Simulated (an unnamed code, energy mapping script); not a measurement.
## TiClO: energy mapping under PBE+U (3 eV)

How strongly do the moments of TiClO couple under PBE+U (3 eV)? The plan is to run several orders and fit a Heisenberg model.

Calculated with the unnamed code; PBE with U = 3 eV on Ti d, ortho-atomic projectors; plane waves, U on orthogonalised atomic orbitals unless named otherwise, collinear spin, no spin–orbit coupling.

The database entry behind the starting cell differs from later determinations by our own check (old inner coordinates), so it need not match the best structure at ambient conditions.

## Step 1: The starting structure

Symmetry: Pmmn, No. 59, orthorhombic system. The conventional cell has a = 3.380 Å, b = 3.790 Å, c = 8.030 Å, α = 90.00°, β = 90.00°, γ = 90.00°. Ti has 4 O at 1.95 to 2.26 Å and 2 Cl at 2.32 Å nearest. Nearest to Cl lie 2 Ti at 2.32 Å. Nearest to O lie 4 Ti at 1.95 to 2.26 Å. Farther neighbours and most contacts between anions are not listed.

Coordinates:

```cif
data_structure
_symmetry_space_group_name_H-M 'P 1'
_symmetry_Int_Tables_number 1
_cell_length_a 3.3800
_cell_length_b 3.7900
_cell_length_c 8.0300
_cell_angle_alpha 90.000
_cell_angle_beta 90.000
_cell_angle_gamma 90.000
_cell_volume 102.87
loop_
_atom_site_label
_atom_site_type_symbol
_atom_site_fract_x
_atom_site_fract_y
_atom_site_fract_z
_atom_site_occupancy
Ti1 Ti 0.00000 0.50000 0.12200 1
Ti2 Ti 0.50000 0.00000 0.87800 1
Cl3 Cl 0.50000 0.50000 0.32000 1
Cl4 Cl 0.00000 0.00000 0.68000 1
O5 O 0.50000 0.50000 0.93500 1
O6 O 0.00000 0.00000 0.06500 1
```

The U corrects the self-interaction that lets semilocal functionals spread d and f electrons too far. Its value here is typed, not computed.

## Step 2: Which atoms carry moments

One run in the crystal's own cell, under PBE with U = 2.7 eV on Ti d, ortho-atomic projectors, shows which elements keep a moment. Transition or f elements with 0.3 μB or more enter the spin model; moments induced on other atoms do not.

File input.yaml:

```yaml
crystal:
  lattice:
    - [3.38, 0.0, 0.0]
    - [0.0, 3.79, 0.0]
    - [0.0, 0.0, 8.03]
  atoms:
    - { symbol: Ti, position: [0.0, 0.5, 0.122], spin: 1.0 }
    - { symbol: Ti, position: [0.5, 0.0, 0.878], spin: 1.0 }
    - { symbol: Cl, position: [0.5, 0.5, 0.32] }
    - { symbol: Cl, position: [0.0, 0.0, 0.68] }
    - { symbol: O, position: [0.5, 0.5, 0.935] }
    - { symbol: O, position: [0.0, 0.0, 0.065] }
magnetization:
  spin_polarized: true
kpoints:
  mp_grid: { grid: [8, 7, 4] }
hamiltonian:
  xc: pbe
  hubbard:
    sites: [{ species: Ti, l: d, u_eff: 2.7 }]
    projectors: ortho-atomic
scf:
  occupations: { method: fermi_dirac, width: 0.05 }
output:
  eigenvalues: true
```

Command:

```console
$ dft run input.yaml --threads 4 --pin off --max-ram 14336MiB --backend cpu --events-out ev --progress --plain --runs-dir out
```

Numbers of over 12 decimals in the logs are rounded to 6 here.

Output:

```text
Engine: dft, aarch64-unknown-linux-gnu
Pseudopotentials: kind: paw
Pseudopotential: Ti, paw, valence charge 12, recommended cutoff 420 eV (normal), Ti.paw
Pseudopotential: Cl, paw, valence charge 7, recommended cutoff 420 eV (normal), Cl.paw
Pseudopotential: O, paw, valence charge 6, recommended cutoff 420 eV (normal), O.paw
Functional definition: PBE
  parameter kappa = 0.804
  parameter beta = 0.066725
  exchange = pbe_x(kappa = kappa, mu = beta*pi^2/3)
  correlation = pbe_c(beta = beta)
Crystal: 6 atoms, lattice volume = 102.866 Å³
Basis set: ecut = 420 eV, 2029 PW (Γ)
Bands: 32, of which v1, the nominal top of the filled ones, is band 25 counted from 1 (24 counted from 0)
Symmetry: 8 space group operations
Space group: Pmmn (ITA 59), of the structure as read, at distance tolerance 4.7e-5 Å
Magnetic group: BNS 59.405 (UNI 503), of the structure as read, at distance tolerance 4.7e-5 Å
k-points: 60 of 224
Non-local potential: Ti, projectors of the file, l = 0: 3, l = 1: 2, l = 2: 3, l = 3: 1
Non-local potential: Cl, projectors of the file, l = 0: 2, l = 1: 2, l = 2: 2
Non-local potential: O, projectors of the file, l = 0: 2, l = 1: 2, l = 2: 1
PAW form: soft (Blöchl's): semilocal exchange-correlation on the pseudo side does not see the compensation charge
PAW one-centre angular grid: Ti, 590 points (default); XC on 64 Gauss nodes
PAW one-centre angular grid: Cl, 110 points (default); XC on 64 Gauss nodes
PAW one-centre angular grid: O, 110 points (default); XC on 64 Gauss nodes
Initial density: superposition of atomic densities (chi_scale 0.1, normalization cell, long waves kept (reshape's long-wave potential 0.46 eV rms))
Starting moments: Σ|m| = 2 μB on 2 of 6 sites
Initial wavefunctions: pseudopotential atomic-orbital guess
Functional: x = pbe(κ = 0.804, μ = 0.219515), c = pbe(β = 0.066725)
SCF iter   1: F=—  HF=-8302.040549 eV  |F-HF|=—  |Δ(HF+E_count)|=         —  Δρ=6.77e-2 (↑6.77e-2 ↓5.15e-2)  dr2=4.90e1  dr2_m=1.76e-1  M=2.000 μB ∫|m|=2.985 μB  β_m=1.00  ethr=3.10e-3  ⟨swp⟩=6.8  Hψ=16857  notcnv=0
preconditioner: auto → Kerker (q_TF=auto, 2.419 Å⁻¹)  [metal: Δε(μ)=0.006 eV  Ē_g=8.321 eV  σ=0.050 eV  W_gap=0.03  n_scr=22 (ndim 8)  ℏωp=21.3 eV  f_vac=0.078  D(μ)=7.78/eV (n_scr^D=82)]
spin=Collinear: Kerker preconditioning applied to the charge; magnetization (m = ρ↑ − ρ↓) channel mixes plain (no charge-response kernel on spin).
SCF iter   2: F=—  HF=-8298.842907 eV  |F-HF|=—  |Δ(HF+E_count)|=    3.20e0  Δρ=2.44e-2 (↑2.44e-2 ↓2.38e-2)  dr2=1.01e1  dr2_m=6.63e-2  M=2.000 μB ∫|m|=2.623 μB  β_m=0.30  ethr=3.10e-3  ⟨swp⟩=3.0  Hψ=9062  notcnv=0  defer=59
[...]
SCF iter  16: F=—  HF=-8298.264139 eV  |F-HF|=—  |Δ(HF+E_count)|=   8.91e-8  Δρ=4.09e-6 (↑4.09e-6 ↓2.98e-6)  dr2=2.12e-7  dr2_m=2.30e-9  M=2.000 μB ∫|m|=2.156 μB  β_m=0.99  ethr=1.88e-9  ⟨swp⟩=2.2  Hψ=5248  notcnv=0  defer=187
SCF iter  17: F=-8298.264139 eV  HF=-8298.264139 eV  |F-HF|=4.53e-10  |Δ(HF+E_count)|=   1.47e-8  Δρ=2.07e-6 (↑2.07e-6 ↓1.42e-6)  dr2=1.90e-8  dr2_m=5.44e-10  M=2.000 μB ∫|m|=2.156 μB  ethr=2.00e-10  ⟨swp⟩=7.0  Hψ=11731  notcnv=0
SCF 1 converged in 17 iterations: F = -8298.264139 eV  dr2 = 1.90e-8
[...]
Symmetry: 4 space group operations
k-points: 60 of 224 (time reversal used)
[...]
Starting moments: Σ|m| = 2 μB on 2 of 6 sites; this step starts from the density that it was given
[...]
spin=Collinear: Resta preconditioning applied to the charge; magnetization (m = ρ↑ − ρ↓) channel mixes plain (no charge-response kernel on spin).
[...]
an SCF along what the orbitals of the run's state read of its open shells (or to have them read: on a GPU, or by another smearing), with 4 of the crystal's symmetry operations given up, reached no lower state that the run goes on to. This is no proof of a minimum
SCF converged after 17 iterations
Magnetization: 2.0000 μB (26.0000 up, 24.0000 down)
Absolute magnetization: 2.1370 μB (∫|ρ↑−ρ↓|, with the PAW one-centre terms)
Spin contamination: 0.0061 ħ² per cell (⟨S²⟩ above its minimum at these occupations)
Per-site moments (μB) at R_I (Å): [(0.679695, 0.804166), (0.679695, 0.804166), (0.00462445, 0.957143), (0.00462445, 0.957143), (-0.016516, 0.804166), (-0.016516, 0.804166)]
Free energy (F): -8298.264139 eV
Harris-Foulkes:  -8298.264139 eV  (|F-HF|=4.53e-10)
Internal energy: -8298.264139 eV  (E = F + TS)
E sigma→0 (E₀):  -8298.264139 eV
Entropy (-TS):   -0.000000 eV (-0.000 meV/atom)
Fermi energy:    7.656542 eV
--- Per-component energies (eV) ---
  E_band       = -523.486144
  E_kinetic    = 1222.464643
  E_local      = -5446.885668  (includes V_loc(G=0)·N_el)
  E_nonlocal   = 168.215708
  E_hartree    = 2308.752671
  E_xc         = -559.342781
  E_vxc        = -679.555033  (∫ρ·V_xc dr)
  E_hubbard    = 3.187542  (on-site DFT+U / exact-exchange correction)
  E_vhub       = -0.142391  (the Hubbard potential's part of the band-sum identity)
  E_paw        = -3729.555129  (= ΣΔE_a)
  E_vpaw       = -405.089913  (= ΣTr[D̂ρ^β])
  E_aug_tail   = 0.005433  (compensation charges beyond the density's cutoff)
  E_ewald      = -2265.106559
  E_smearing   = -0.000000  (= −TS)
  E_closure    = 0.000000  (closes the sum)
  Σ components = -8298.264139   (vs F -8298.264139, Δ=0.00e0)
--- Band table (eV; the first three rows and the last of 120) ---
  k-point 0 ↑: bands = [... 21 lower, 3.9728, 4.1881, 4.5783, 6.0605, 6.0928, 8.4170, 9.2121, 9.9442, ... 3 higher]
  k-point 1 ↑: bands = [... 21 lower, 3.9686, 3.9737, 4.5612, 6.0548, 6.1253, 8.4172, 9.2119, 9.9170, ... 3 higher]
  k-point 2 ↑: bands = [... 21 lower, 3.9684, 3.9773, 4.5433, 6.0575, 6.1464, 8.4173, 9.2116, 9.8966, ... 3 higher]
  k-point 59 ↓: bands = [... 21 lower, 3.2489, 3.8867, 3.8867, 9.5134, 9.5134, 10.1953, 10.1953, 11.1819, ... 3 higher]
Occupation matrices written to <dir>
```

It took 27 s on 4 threads of Arm Neoverse V2, shared host; peak memory 1.3 GiB; 1.7 min of CPU time.

Spin moment in the sphere by atom:

| atom | spin moment in the sphere (μB) |
| --- | --- |
| Ti1 | 0.680 |
| Ti2 | 0.680 |
| Cl3 | 0.005 |
| Cl4 | 0.005 |
| O5 | -0.017 |
| O6 | -0.017 |

The run ends ferromagnetic; Ti carries the moments.

## Step 3: A run to fix the orbital filling

A corrected shell can settle in several orbital fillings. One parallel run, with an occupation width a fifth wider than the orders use, therefore is to supply the occupation matrices. All orders start from them.

input.yaml, as its differences from that of step 2:

```diff
@@ -19,6 +19,6 @@
   hubbard:
-    sites: [{ species: Ti, l: d, u_eff: 2.7 }]
+    sites: [{ species: Ti, l: d, u_eff: 3.0 }]
     projectors: ortho-atomic
 scf:
-  occupations: { method: fermi_dirac, width: 0.05 }
+  occupations: { method: fermi_dirac, width: 0.06 }
 output:
```

Output:

```text
[...]
Crystal: 6 atoms, lattice volume = 102.866 Å³
Basis set: ecut = 420 eV, 2029 PW (Γ)
Bands: 32, of which v1, the nominal top of the filled ones, is band 25 counted from 1 (24 counted from 0)
Symmetry: 8 space group operations
[...]
k-points: 60 of 224
[...]
Starting moments: Σ|m| = 2 μB on 2 of 6 sites
[...]
SCF iter   1: F=—  HF=-8301.367133 eV  |F-HF|=—  |Δ(HF+E_count)|=         —  Δρ=6.62e-2 (↑6.62e-2 ↓4.99e-2)  dr2=4.64e1  dr2_m=1.84e-1  M=2.000 μB ∫|m|=3.016 μB  β_m=1.00  ethr=3.10e-3  ⟨swp⟩=6.7  Hψ=16840  notcnv=0
[...]
SCF iter  17: F=-8297.911658 eV  HF=-8297.911658 eV  |F-HF|=6.75e-9  |Δ(HF+E_count)|=  7.51e-10  Δρ=1.01e-6 (↑1.01e-6 ↓6.66e-7)  dr2=1.10e-8  dr2_m=1.37e-10  M=2.000 μB ∫|m|=2.158 μB  ethr=1.01e-10  ⟨swp⟩=1.0  Hψ=9469  notcnv=0
SCF 1 converged in 17 iterations: F = -8297.911658 eV  dr2 = 1.10e-8
[...]
Symmetry: 4 space group operations
k-points: 60 of 224 (time reversal used)
[...]
k-points: 87 of 224
[...]
SCF converged after 17 iterations
an eigenvalue changed by more than its tolerance at an iteration that met the thresholds in force, so the SCF went on 1 time: the last check found none over its tolerance
Magnetization: 2.0000 μB (26.0000 up, 24.0000 down)
Absolute magnetization: 2.1390 μB (∫|ρ↑−ρ↓|, with the PAW one-centre terms)
[...]
Per-site moments (μB) at R_I (Å): [(0.681369, 0.804166), (0.681369, 0.804166), (0.00412364, 0.957143), (0.00412364, 0.957143), (-0.017023, 0.804166), (-0.017023, 0.804166)]
Free energy (F): -8297.911658 eV
[...]
Internal energy: -8297.911658 eV  (E = F + TS)
E sigma→0 (E₀):  -8297.911658 eV
Entropy (-TS):   -0.000000 eV (-0.000 meV/atom)
Fermi energy:    7.623511 eV
[...]
--- Band table (eV; the first three rows and the last of 120) ---
  k-point 0 ↑: bands = [... 21 lower, 3.9861, 4.2041, 4.5951, 5.9309, 5.9390, 8.4953, 9.2873, 10.0084, ... 3 higher]
  k-point 1 ↑: bands = [... 21 lower, 3.9847, 3.9875, 4.5780, 5.9293, 5.9719, 8.4955, 9.2871, 9.9812, ... 3 higher]
  k-point 2 ↑: bands = [... 21 lower, 3.9855, 3.9957, 4.5602, 5.9351, 5.9934, 8.4957, 9.2869, 9.9610, ... 3 higher]
  k-point 59 ↓: bands = [... 21 lower, 3.2684, 3.9022, 3.9022, 9.5842, 9.5842, 10.2578, 10.2578, 11.2469, ... 3 higher]
Occupation matrices written to <dir>
```

Elapsed: 54 s, on 4 threads; peak memory 1.6 GiB; 3.5 min of CPU time.

Read from the output:

| Item | Value |
| --- | --- |
| final state | ferromagnetic |
| electrons in the corrected shells | 2.400, 2.400 e |
| largest moment | 0.681 μB |

## Step 4: Parallel start in cell A (6 atoms)

The parallel order is the zero of energy for this cell and mesh.

input.yaml, the sections that differ from step 3:

```yaml
hamiltonian:
  xc: pbe
  hubbard:
    sites:
      - { species: Ti, l: d, u_eff: 3.0 }
      - { site: 0, l: d, u_eff: 3.0, starting_ns: [{ spin: up, occupation_matrix: ti1_major }, { spin: down, occupation_matrix: ti1_minor }] }
      - { site: 1, l: d, u_eff: 3.0, starting_ns: [{ spin: up, occupation_matrix: ti2_major }, { spin: down, occupation_matrix: ti2_minor }] }
    projectors: ortho-atomic
    occupation_matrices:
      ti1_major:
        matrix:
          - [0.83, 0.0, 0.0, -0.299, 0.0]
          - [0.0, 0.206, 0.0, 0.0, 0.0]
          - [0.0, 0.0, 0.13, 0.0, 0.0]
          - [-0.299, 0.0, 0.0, 0.416, 0.0]
          - [0.0, 0.0, 0.0, 0.0, 0.117]
      ti1_minor:
        matrix:
          - [0.093, 0.0, 0.0, 0.067, 0.0]
          - [0.0, 0.192, 0.0, 0.0, 0.0]
          - [0.0, 0.0, 0.114, 0.0, 0.0]
          - [0.067, 0.0, 0.0, 0.196, 0.0]
          - [0.0, 0.0, 0.0, 0.0, 0.105]
      ti2_major:
        matrix:
          - [0.83, 0.0, 0.0, -0.299, 0.0]
          - [0.0, 0.206, 0.0, 0.0, 0.0]
          - [0.0, 0.0, 0.13, 0.0, 0.0]
          - [-0.299, 0.0, 0.0, 0.416, 0.0]
          - [0.0, 0.0, 0.0, 0.0, 0.117]
      ti2_minor:
        matrix:
          - [0.093, 0.0, 0.0, 0.067, 0.0]
          - [0.0, 0.192, 0.0, 0.0, 0.0]
          - [0.0, 0.0, 0.114, 0.0, 0.0]
          - [0.067, 0.0, 0.0, 0.196, 0.0]
          - [0.0, 0.0, 0.0, 0.0, 0.105]
scf:
  occupations: { method: fermi_dirac, width: 0.05 }
output:
  eigenvalues: true
  write_density: true
  write_potential: true
  elf: true
  volumetric_format: npy
# crystal, magnetization, kpoints: as in step 3
```

Output:

```text
[...]
Crystal: 6 atoms, lattice volume = 102.866 Å³
Basis set: ecut = 420 eV, 2029 PW (Γ)
Bands: 32, of which v1, the nominal top of the filled ones, is band 25 counted from 1 (24 counted from 0)
Symmetry: 8 space group operations
[...]
k-points: 60 of 224
[...]
Starting moments: Σ|m| = 2 μB on 2 of 6 sites
[...]
SCF iter   1: F=—  HF=-8302.385930 eV  |F-HF|=—  |Δ(HF+E_count)|=         —  Δρ=6.66e-2 (↑6.66e-2 ↓5.14e-2)  dr2=4.06e1  dr2_m=3.89e-1  M=2.000 μB ∫|m|=2.482 μB  β_m=1.00  ethr=3.10e-3  ⟨swp⟩=6.8  Hψ=16860  notcnv=0
[...]
SCF iter  14: F=-8297.911658 eV  HF=-8297.911658 eV  |F-HF|=3.36e-9  |Δ(HF+E_count)|=   8.32e-8  Δρ=9.51e-7 (↑9.51e-7 ↓9.33e-7)  dr2=1.97e-9  dr2_m=4.36e-10  M=2.000 μB ∫|m|=2.158 μB  ethr=1.16e-10  ⟨swp⟩=1.0  Hψ=10444  notcnv=0
SCF 1 converged in 14 iterations: F = -8297.911658 eV  dr2 = 1.97e-9
[...]
SCF converged after 14 iterations
Magnetization: 2.0000 μB (26.0000 up, 24.0000 down)
Absolute magnetization: 2.1390 μB (∫|ρ↑−ρ↓|, with the PAW one-centre terms)
[...]
Per-site moments (μB) at R_I (Å): [(0.681366, 0.804166), (0.681366, 0.804166), (0.00412622, 0.957143), (0.00412622, 0.957143), (-0.017018, 0.804166), (-0.017018, 0.804166)]
Free energy (F): -8297.911658 eV
[...]
Internal energy: -8297.911658 eV  (E = F + TS)
E sigma→0 (E₀):  -8297.911658 eV
Fermi energy:    7.612269 eV
[...]
--- Specified on-site occupations, and those of the state reported ---
  electrons in the specified blocks: 4.7980 specified, 4.8009 found
  site 1 (l=d) ↑: largest change of an orbital's occupation 0.0006; electrons 1.6990 specified, 1.6997 found; spectral distance 0.0005
[...]
site 1 (l=d) ↓: largest change of an orbital's occupation 0.0003; electrons 0.7000 specified, 0.7007 found; spectral distance 0.0004
[...]
--- Band table (eV; the first three rows and the last of 120) ---
  k-point 0 ↑: bands = [... 21 lower, 3.9862, 4.2042, 4.5951, 5.9310, 5.9390, 8.4954, 9.2874, 10.0085, ... 3 higher]
  k-point 1 ↑: bands = [... 21 lower, 3.9847, 3.9875, 4.5781, 5.9294, 5.9720, 8.4956, 9.2872, 9.9812, ... 3 higher]
  k-point 2 ↑: bands = [... 21 lower, 3.9856, 3.9957, 4.5603, 5.9352, 5.9935, 8.4957, 9.2869, 9.9611, ... 3 higher]
  k-point 59 ↓: bands = [... 21 lower, 3.2684, 3.9022, 3.9022, 9.5843, 9.5843, 10.2579, 10.2579, 11.2469, ... 3 higher]
Occupation matrices written to <dir>
```

The job ended after 8.6 s (4 threads; peak memory 0.66 GiB).

Spin moment in the sphere by atom:

| atom | spin moment in the sphere (μB) |
| --- | --- |
| Ti1 | 0.681 |
| Ti2 | 0.681 |
| Cl3 | 0.004 |
| Cl4 | 0.004 |
| O5 | -0.017 |
| O6 | -0.017 |

The run ends ferromagnetic.

Spin density in the ac plane at fractional y = 0.000, with atoms of Ti and Cl and O within 0.2 Å of it.

Ten even steps from '_' (-0.02 e/Å³) to '@' (0.83 e/Å³), each cell a mean:
```
______________--####--____________
________..::::++@@@@++::::..______
______..--**%%%%@@@@%%%%**--..____
______..::--==++@@@@++==--::..____
______________--%%%%--____________
______________..----..____________
________________....______________
__________________________________
__________________________________
__________________________________
__________________________________
__________________________________
__________________________________
__________________________________
__________________________________
__________________________________
__________________________________
__________________________________
__________________________________
__________________________________
__________________________________
__________________________________
__________________________________
______________........____________
```
Columns run along a (3.4 Å), rows up along c (8.0 Å). Atoms in or near the plane, at fractional coordinates: Ti at (0.50, 0.88), Cl at (0.00, 0.68), O at (0.00, 0.07).

ELF in the ac plane at fractional y = 0.000, with atoms of Ti and Cl and O within 0.2 Å of it. It is the smooth field of the valence electrons, not physical close to the nuclei.

Ten even steps from '0' (0.00) to '9' (0.89), each cell a mean:
```
87641126886211467
33212466556642123
11115883003885111
44323565335653234
88753136776313578
88997422442247998
56899852112589986
24799862112689974
78999862002689998
99998741001478999
99987420000247899
76642100000012466
22100000000000012
00000000000000000
00000000000000000
00000000000000000
00000000000000000
10000000000000000
44320000000000234
88753100000013578
99986410000146899
56898620000268986
35898521111258985
88996211331126998
```
Columns run along a (3.4 Å), rows up along c (8.0 Å). Atoms in or near the plane, at fractional coordinates: Ti at (0.50, 0.88), Cl at (0.00, 0.68), O at (0.00, 0.07).

[end of part 1 of 3]

[Logs and program files are shortened in this print: banners, set-up blocks, solver, clock and traceback lines can be left out without a mark of their own.]

[Logs are printed without paths, hosts, clocks, repeated set-up lines and the standing remarks that a program may print on its own settings, such as how far it seeks lower states.]

[Hosts, paths, dates, database ids (printed as entryN), source tags and the programs' standing remarks are cut or masked in the printed files.]

[Where a cell is said to come from a database of computed structures, the database is the Materials Project.]
